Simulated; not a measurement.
## Te_C (+2) in a 54-atom cell of SiC (F-43m)

How does the lattice of SiC (F-43m) respond to Te_C at charge +2, and which states lie at the filling edge? The model is a cell of 54 host atoms with 1 C taken out and 1 Te put in.

Program: an electronic-structure code. Level of theory: plane-wave PAW DFT, r2SCAN; relaxation and single points of a defect supercell at fixed charge in a uniform background. Results are calculated unless marked as measured.

## Step 1: The starting structure

The cell holds 54 atoms: 27 Si, 26 C and 1 Te. Its edges and angles: a = 9.242 Å, b = 9.242 Å, c = 9.242 Å, α = 60.0°, β = 60.0°, γ = 60.0°. It derives from SiC (space group F-43m). Nearest the centre at fractional (0.417, 0.417, 0.417): Te28 at 0.00 Å, Si29 at 1.89 Å, Si33 at 1.89 Å, Si45 at 1.89 Å, Si27 at 1.89 Å, C46 at 3.08 Å, C34 at 3.08 Å, C16 at 3.08 Å. The cell carries charge +2.

Structure file:

```xyz
54
Lattice="0.0000 6.5349 6.5349 6.5349 0.0000 6.5349 6.5349 6.5349 0.0000" Properties=species:S:1:pos:R:3 pbc="T T T"
Si    0.0000    0.0000    0.0000
C     1.0891    1.0891    1.0891
Si    2.1783    2.1783    0.0000
C     3.2674    3.2674    1.0891
Si    4.3566    4.3566    0.0000
C     5.4457    5.4457    1.0891
Si    2.1783    0.0000    2.1783
C     3.2674    1.0891    3.2674
Si    4.3566    2.1783    2.1783
C     5.4457    3.2674    3.2674
Si    6.5349    4.3566    2.1783
C     7.6240    5.4457    3.2674
Si    4.3566    0.0000    4.3566
C     5.4457    1.0891    5.4457
Si    6.5349    2.1783    4.3566
C     7.6240    3.2674    5.4457
Si    8.7132    4.3566    4.3566
C     9.8023    5.4457    5.4457
Si    0.0000    2.1783    2.1783
C     1.0891    3.2674    3.2674
Si    2.1783    4.3566    2.1783
C     3.2674    5.4457    3.2674
Si    4.3566    6.5349    2.1783
C     5.4457    7.6240    3.2674
Si    2.1783    2.1783    4.3566
C     3.2674    3.2674    5.4457
Si    4.3566    4.3566    4.3566
Te    5.4457    5.4457    5.4457
Si    6.5349    6.5349    4.3566
C     7.6240    7.6240    5.4457
Si    4.3566    2.1783    6.5349
C     5.4457    3.2674    7.6240
Si    6.5349    4.3566    6.5349
C     7.6240    5.4457    7.6240
Si    8.7132    6.5349    6.5349
C     9.8023    7.6240    7.6240
Si    0.0000    4.3566    4.3566
C     1.0891    5.4457    5.4457
Si    2.1783    6.5349    4.3566
C     3.2674    7.6240    5.4457
Si    4.3566    8.7132    4.3566
C     5.4457    9.8023    5.4457
Si    2.1783    4.3566    6.5349
C     3.2674    5.4457    7.6240
Si    4.3566    6.5349    6.5349
C     5.4457    7.6240    7.6240
Si    6.5349    8.7132    6.5349
C     7.6240    9.8023    7.6240
Si    4.3566    4.3566    8.7132
C     5.4457    5.4457    9.8023
Si    6.5349    6.5349    8.7132
C     7.6240    7.6240    9.8023
Si    8.7132    8.7132    8.7132
C     9.8023    9.8023    9.8023
```

Known beforehand: the electronic dielectric constant, 7.06, and the static one, 10.43, computed on the host (DFPT, PBEsol, on the r2SCAN cell), and a cell off the functional's own equilibrium shifts the ionic part.

The cell's shortest repeat is 9.2 Å.

## Step 2: Relaxation, r2SCAN

Each atom starts 0.05 Å or so off its site in a random direction: a symmetric start keeps its symmetry, and would miss off-centre moves and Jahn–Teller distortions. Forces are taken on a 2×2×2 shifted mesh. The cell holds 2 electrons fewer than the neutral one, with a uniform background that keeps it neutral on the whole.

qp2.relax/input.yaml reads:

```yaml
crystal:
  lattice:
    - [0.0, 2.17829624, 2.17829624]
    - [2.17829624, 0.0, 2.17829624]
    - [2.17829624, 2.17829624, 0.0]
  atoms:
    - { symbol: Si, position: [0.0, 0.0, 0.0] }
    - { symbol: C, position: [0.25, 0.25, 0.25] }
  supercell: [3, 3, 3]
  defects: [{ substitution: { at: 27, symbol: Te } }]
total_charge: 2
basis:
  ecutwfc: 500
  xc_grid: 2
hamiltonian:
  xc: r2scan
  pseudopotentials: { kind: paw, paw: { folder: soft_1 } }
kpoints:
  mp_grid: { grid: [2, 2, 2], shift: [0.5, 0.5, 0.5] }
scf:
  occupations: { method: fixed }
  max_iter: 100
output:
  forces: true
  charged_corrections: { epsilon: 7.06, static_epsilon: 10.43 }
relax:
  f_tol: 0.02
  max_steps: 80
  random_displacement: { amplitude: 0.05, seed: 2012 }
checkpoint:
  write: "../qp2.relax.run"
  compress: false
  write_wavefunctions: true
  write_every: 100000
```

Command:

```
dft run input.yaml --threads 4 --pin off --max-ram 7536MiB --backend cpu --events-out ev --progress --plain --runs-dir out
```

Numbers of over 12 decimals in the logs are rounded to 6 here.

What it wrote:

```text
[... repeated set-up lines and file paths are left out, and long positions are rounded to six places ...]
Engine: dft, aarch64-unknown-linux-gnu
Pseudopotentials: kind: paw
Pseudopotential: Si, paw, valence charge 4, recommended cutoff 500 eV (meta_gga), soft_1/Si.paw
Pseudopotential: C, paw, valence charge 4, recommended cutoff 500 eV (meta_gga), soft_1/C.paw
Pseudopotential: Te, paw, valence charge 16, recommended cutoff 500 eV (meta_gga), soft_1/Te.paw
Functional definition: r2SCAN
  parameter k0 = 0.174
  parameter k1 = 0.065
  parameter a1 = 4.9479
  exchange = r2scan_x(k0 = k0, k1 = k1, a1 = a1)
  correlation = r2scan_c
Crystal: 54 atoms, lattice volume = 558.142 Å³
Basis set: ecut = 500 eV, 14163 PW (Γ), exchange–correlation on 144×144×144 points (8 copies of the dense FFT grid, shifted against one another)
Bands: 167, of which v1, the nominal top of the filled ones, is band 113 counted from 1 (112 counted from 0)
Symmetry: 1 space group operations
k-points: 4 of 8 (time reversal used)
Non-local potential: Si, projectors of the file, l = 0: 2, l = 1: 2, l = 2: 1
Non-local potential: C, projectors of the file, l = 0: 2, l = 1: 2, l = 2: 1
Non-local potential: Te, projectors of the file, l = 0: 2, l = 1: 2, l = 2: 2, l = 3: 1
PAW form: soft (Blöchl's): semilocal exchange-correlation on the pseudo side does not see the compensation charge
PAW frozen core: Si, regenerated for the run's functional (the file was generated under x = pbe(κ = 0.804, μ = 0.219515), c = pbe(β = 0.066725))
PAW frozen core: C, regenerated for the run's functional (the file was generated under x = pbe(κ = 0.804, μ = 0.219515), c = pbe(β = 0.066725))
PAW frozen core: Te, regenerated for the run's functional (the file was generated under x = pbe(κ = 0.804, μ = 0.219515), c = pbe(β = 0.066725))
PAW one-centre angular grid: Si, 302 points (default); XC on 160 Gauss nodes
PAW one-centre angular grid: C, 302 points (default); XC on 219 of its mesh's 2255 points in the sphere
PAW one-centre angular grid: Te, 590 points (default); XC on 160 Gauss nodes
Initial density: superposition of atomic densities (chi_scale 0.1, normalization cell, long waves kept (reshape's long-wave potential 0.12 eV rms))
Initial wavefunctions: pseudopotential atomic-orbital guess
Functional: x = r2scan, c = r2scan; τ floored in thin density (d = 2e-4 eV/Å³)
SCF iter   1: F=—  HF=-30836.216592 eV  |F-HF|=—  |Δ(HF+E_count)|=         —  Δρ=1.36e-1  dr2=1.27e2  dr2_τ=1.38e1  ethr=3.10e-3  ⟨swp⟩=5.8  Hψ=2331  notcnv=0  defer=208
preconditioner: auto → Resta (q_TF=auto, 2.347 Å⁻¹)  ε∞=3.9  [insulator: Δε(μ)=3.187 eV  Ē_g=13.600 eV  n_scr=112 (ndim 8)  ℏωp=23.1 eV  f_vac=0.000  ε∞_Penn≈3.9]
SCF iter   2: F=—  HF=-30804.525024 eV  |F-HF|=—  |Δ(HF+E_count)|=    3.17e1  Δρ=5.03e-2  dr2=1.34e1  dr2_τ=1.47e0  ethr=3.10e-3  ⟨swp⟩=3.2  Hψ=1419  notcnv=0  defer=207
SCF iter   3: F=—  HF=-30805.197103 eV  |F-HF|=—  |Δ(HF+E_count)|=   6.72e-1  Δρ=1.92e-2  dr2=1.40e0  dr2_τ=4.68e-2  ethr=3.10e-3  ⟨swp⟩=2.0  Hψ=892  notcnv=0  defer=208
SCF iter   4: F=—  HF=-30805.447884 eV  |F-HF|=—  |Δ(HF+E_count)|=   2.51e-1  Δρ=1.93e-3  dr2=1.67e-2  dr2_τ=1.92e-3  ethr=6.18e-4  ⟨swp⟩=3.0  Hψ=924  notcnv=0  defer=208
SCF iter   5: F=—  HF=-30805.450014 eV  |F-HF|=—  |Δ(HF+E_count)|=   2.13e-3  Δρ=5.66e-4  dr2=1.43e-3  dr2_τ=1.45e-4  ethr=7.37e-6  ⟨swp⟩=3.0  Hψ=952  notcnv=0  defer=208
SCF iter   6: F=—  HF=-30805.450143 eV  |F-HF|=—  |Δ(HF+E_count)|=   1.28e-4  Δρ=1.35e-4  dr2=1.07e-4  dr2_τ=1.16e-5  ethr=6.34e-7  ⟨swp⟩=2.0  Hψ=1128  notcnv=0  defer=208
SCF iter   7: F=-30805.450156 eV  HF=-30805.450156 eV  |F-HF|=5.65e-7  |Δ(HF+E_count)|=   1.38e-5  Δρ=3.08e-5  dr2=5.24e-6  dr2_τ=3.91e-7  ethr=4.42e-9  ⟨swp⟩=4.0  Hψ=2667  notcnv=0
SCF 1 converged in 7 iterations: F = -30805.450156 eV  dr2 = 5.24e-6
  greatest PAW one-centre occupation: 0.999 electrons in one spin orbital (limit 2), on the Te atom at site 27 (counted from 0), in its partial waves of l = 2
relax step   1: F+E_penalty+E_count = -30805.45015592 eV  Δ(F+E_penalty+E_count) = +0.000e0 eV  max|allowed force component| = 1.525e1 eV/Å  Δτ_max = 0.0000 Å  (7 SCF iters, dr2 threshold 1.00e-5 eV, accepted)
[... the SCF cycles and remarks between the steps are left out from here to the last step ...]
relax step   2: F+E_penalty+E_count = -30819.32646477 eV  Δ(F+E_penalty+E_count) = -1.388e1 eV  max|allowed force component| = 6.209e0 eV/Å  Δτ_max = 0.1987 Å  (5 SCF iters, dr2 threshold 1.00e-4 eV, accepted)
relax step   3: F+E_penalty+E_count = -30824.27070540 eV  Δ(F+E_penalty+E_count) = -4.944e0 eV  max|allowed force component| = 1.020e0 eV/Å  Δτ_max = 0.2000 Å  (6 SCF iters, dr2 threshold 1.00e-4 eV, accepted)
relax step   4: F+E_penalty+E_count = -30824.47652429 eV  Δ(F+E_penalty+E_count) = -2.058e-1 eV  max|allowed force component| = 8.319e-2 eV/Å  Δτ_max = 0.0519 Å  (5 SCF iters, dr2 threshold 6.51e-5 eV, accepted)
relax step   5: F+E_penalty+E_count = -30824.47777542 eV  Δ(F+E_penalty+E_count) = -1.251e-3 eV  max|allowed force component| = 6.754e-3 eV/Å  Δτ_max = 0.0043 Å  (4 SCF iters, dr2 threshold 4.33e-7 eV, accepted)
iter 1 solved again at ethr=9.66e-11 eV; its pass at ethr=3.10e-3 eV (dr2=2.18e-7 eV) is discarded
SCF iter   1: F=—  HF=-30824.477775 eV  |F-HF|=—  |Δ(HF+E_count)|=         —  Δρ=6.24e-6  dr2=2.19e-7  dr2_τ=3.00e-8  ethr=9.66e-11  ⟨swp⟩=1.0  Hψ=1572  notcnv=0  defer=207
SCF iter   2: F=-30824.477775 eV  HF=-30824.477775 eV  |F-HF|=9.09e-9  |Δ(HF+E_count)|=   2.64e-9  Δρ=3.06e-6  dr2=5.40e-8  dr2_τ=1.88e-9  ethr=4.42e-11  ⟨swp⟩=2.0  Hψ=2181  notcnv=0
SCF 6 converged in 2 iterations: F = -30824.477775 eV  dr2 = 5.40e-8
relax step   6: F+E_penalty+E_count = -30824.47777546 eV  Δ(F+E_penalty+E_count) = -4.654e-8 eV  max|allowed force component| = 6.815e-3 eV/Å  Δτ_max = 0.0000 Å  (2 SCF iters, accepted)
NSCF: frozen V_eff on 4 k-points
the band table was solved once a step of the walk had ended and its energy, with any forces and stress, was formed, with the checks that follow a solve (3945 applications of the Hamiltonian). They found nothing against the state; [...]
iter 1 solved again at ethr=2.39e-11 eV; its pass at ethr=3.10e-3 eV (dr2=5.39e-8 eV) is discarded
SCF iter   1: F=—  HF=-30824.477775 eV  |F-HF|=—  |Δ(HF+E_count)|=         —  Δρ=3.06e-6  dr2=5.40e-8  dr2_τ=1.88e-9  ethr=2.39e-11  ⟨swp⟩=1.0  Hψ=1868  notcnv=0
SCF iter   2: F=-30824.477775 eV  HF=-30824.477775 eV  |F-HF|=4.71e-9  |Δ(HF+E_count)|=   9.27e-9  Δρ=1.89e-6  dr2=2.15e-8  dr2_τ=3.04e-10  ethr=2.39e-11  ⟨swp⟩=3.0  Hψ=1588  notcnv=0
SCF 7 converged in 2 iterations: F = -30824.477775 eV  dr2 = 2.15e-8
NSCF: frozen V_eff on 4 k-points
the band table was solved once a step of the walk had ended and its energy, with any forces and stress, was formed, with the checks that follow a solve (2510 applications of the Hamiltonian). They found nothing against the state; [...]
SCF converged after 2 iterations
Free energy (F): -30824.477775 eV
Harris-Foulkes:  -30824.477775 eV  (|F-HF|=4.71e-9)
Internal energy: -30824.477775 eV  (E = F + TS)
E sigma→0 (E₀):  -30824.477775 eV
Fermi energy:    9.963838 eV
--- Per-component energies (eV) ---
  E_band       = 519.028127
  E_kinetic    = 3702.315088
  E_local      = -4249.355850  (includes V_loc(G=0)·N_el)
  E_nonlocal   = 1236.457674
  E_hartree    = 1778.561934
  E_xc         = -2797.282109
  E_vxc        = -3213.526284  (∫ρ·V_xc dr)
  E_paw        = -21338.073604  (= ΣΔE_a)
  E_vpaw       = -664.084721  (= ΣTr[D̂ρ^β])
  E_aug_tail   = 0.000388  (compensation charges beyond the density's cutoff)
  E_vtau       = 150.098821  (kinetic-family band-sum trace: ∫τ·v_τ [+ j·A + Jᵃ·Aᵃ] dr)
  E_ewald      = -9154.678355
  E_core_change = -2.422941  (= ΣΔE_core)
  E_smearing   = -0.000000  (= −TS)
  E_closure    = 0.000000  (closes the sum)
  E_deformation_potential = 37.356079  (in the stress; not in F)
  Σ components = -30824.477775   (vs F -30824.477775, Δ=0.00e0)
--- Forces (eV/Å), atoms counted from 1 ---
  atom   1  Si     0.00078403     0.00077990     0.00117553
  atom   2  C      0.00117566     0.00351065     0.00195598
  [... 9 atoms left out ...]
  atom  12  C      0.00303101     0.00012767     0.00238981
  [... 3 atoms left out ...]
  atom  16  C     -0.00002596    -0.00012417     0.00109164
  [... 10 atoms left out ...]
  atom  27  Si    -0.00171785     0.00261970    -0.00520856
  atom  28  Te    -0.00040060    -0.00283123     0.00405693
  atom  29  Si     0.00216272     0.00415132     0.00280392
  atom  30  C     -0.00159646    -0.00254482    -0.00224865
  [... 2 atoms left out ...]
  atom  33  Si    -0.00171445     0.00240162     0.00073894
  atom  34  C     -0.00277111    -0.00079953    -0.00191570
  [... 10 atoms left out ...]
  atom  45  Si     0.00386592    -0.00124705    -0.00132868
  atom  46  C     -0.00236729    -0.00041601    -0.00300663
  [... 8 atoms left out ...]
  max |Σ_I F_I| component: 8.64e-4 eV/Å
--- Charged-cell corrections in eV (Makov–Payne, q = +2.000 e, ε = 10.430) ---
  F (periodic)     = -30824.477775  (uncorrected; the corrections below are reported, never added to it)
  E_corr1          = +0.968625  (monopole, q²α_M/2εL)
  F Makov-Payne    = -30823.509151  (F + E_corr1; no measured alignment; for a localised charge, not one spread in a band: unchecked)
  no potential alignment in this run, which stands beside a crystal: run the host's input off dft write-host-input, and read the two finished runs by dft place-levels (neither reads a slab, a wire or a sheet, whose cell leaves a vacuum)
--- Band table (eV) ---
  k-point 0: bands = ["-27.5009", "-27.4988", "-27.4987", "-27.4490", [... 159 left out ...] "18.4005", "18.4193", "18.6691", "18.9181"]
  k-point 1: bands = ["-27.5009", "-27.4988", "-27.4987", "-27.4490", [... 159 left out ...] "18.6275", "18.6315", "18.6954", "18.7566"]
  [... further k-points left out ...]
--- Relaxed structure (6 steps of the walk, 6 accepted, 0 SCFs on fresh bases) ---
  F+E_penalty+E_count = -30824.47777546 eV   max|allowed force component| = 6.815e-3 eV/Å
  atoms:
    - { symbol: Si, position: [5.9519416127032243e-5, -0.000156, -0.000303] }
    - { symbol: C, position: [0.083614, 0.083416, 0.083254] }
    [... 9 atoms left out ...]
    - { symbol: C, position: [0.077472, 0.417411, 0.754619] }
    [... 3 atoms left out ...]
    - { symbol: C, position: [0.077492, 0.754747, 0.417279] }
    [... 10 atoms left out ...]
    - { symbol: Si, position: [0.315068, 0.314835, 0.314647] }
    - { symbol: Te, position: [0.416870, 0.416540, 0.416482] }
    - { symbol: Si, position: [0.315203, 0.314965, 0.721795] }
    - { symbol: C, position: [0.417715, 0.417484, 0.754534] }
    [... 2 atoms left out ...]
    - { symbol: Si, position: [0.315230, 0.721892, 0.314875] }
    - { symbol: C, position: [0.417729, 0.754684, 0.417342] }
    [... 10 atoms left out ...]
    - { symbol: Si, position: [0.722214, 0.314952, 0.314827] }
    - { symbol: C, position: [0.754931, 0.417481, 0.417335] }
    [... 8 atoms left out ...]
```

The job ended after 2.1 min (4 threads of Arm Neoverse V2, shared host; peak memory 2.8 GiB; 8.1 min of CPU time).

Step by step:

```
step  energy less that of the first step (eV)  largest force component (eV/Å)
   1                                   0.0000                         15.2517
   2                                 -13.8763                          6.2088
   3                                 -18.8205                          1.0204
   4                                 -19.0264                          0.0832
   5                                 -19.0276                          0.0068
   6                                 -19.0276                          0.0068
```

The atoms that moved most (Å, from the sites as typed, ahead of the random displacement, the mean shift of all atoms taken out):

```
atom      dx      dy      dz  length
Si27  -0.242  -0.243  -0.242   0.420
Si45  -0.241   0.241   0.241   0.417
Si29   0.241   0.241  -0.240   0.417
Si33   0.241  -0.240   0.241   0.417
 C26  -0.036  -0.036   0.010   0.051
 C34   0.036   0.010   0.036   0.051
 C46   0.010   0.036   0.036   0.051
 C22  -0.036   0.010  -0.036   0.051
```

The largest force component ends at 0.0068 eV/Å, within the tolerance of 0.02 eV/Å. The energy fell by 19.03 eV, counted from the randomly displaced start.

Neighbours of Te28 at the end:

```
atom  distance (Å)
Si29         2.304
Si27         2.304
Si45         2.304
Si33         2.304
 C22         3.129
 C10         3.129
 C26         3.129
 C40         3.131
 C24         3.131
 C44         3.131
 C12         3.131
 C32         3.131
 C16         3.131
 C30         3.132
 C46         3.133
 C34         3.133
```

(Continued in part 2 of 2.)

[Logs are printed without paths, hosts, clocks, repeated set-up lines and the standing remarks that a program may print on its own settings, such as how far it seeks lower states.]

[Hosts, paths, dates, database ids (printed as entryN), source tags and the programs' standing remarks are cut or masked in the printed files.]

[A defect's name tells the site on which it was built; relaxed atoms can leave that site.]

[For some hosts the program warned that the k-mesh of the response run may be too coarse for force constants and the static dielectric constant; such warnings are not shown here.]
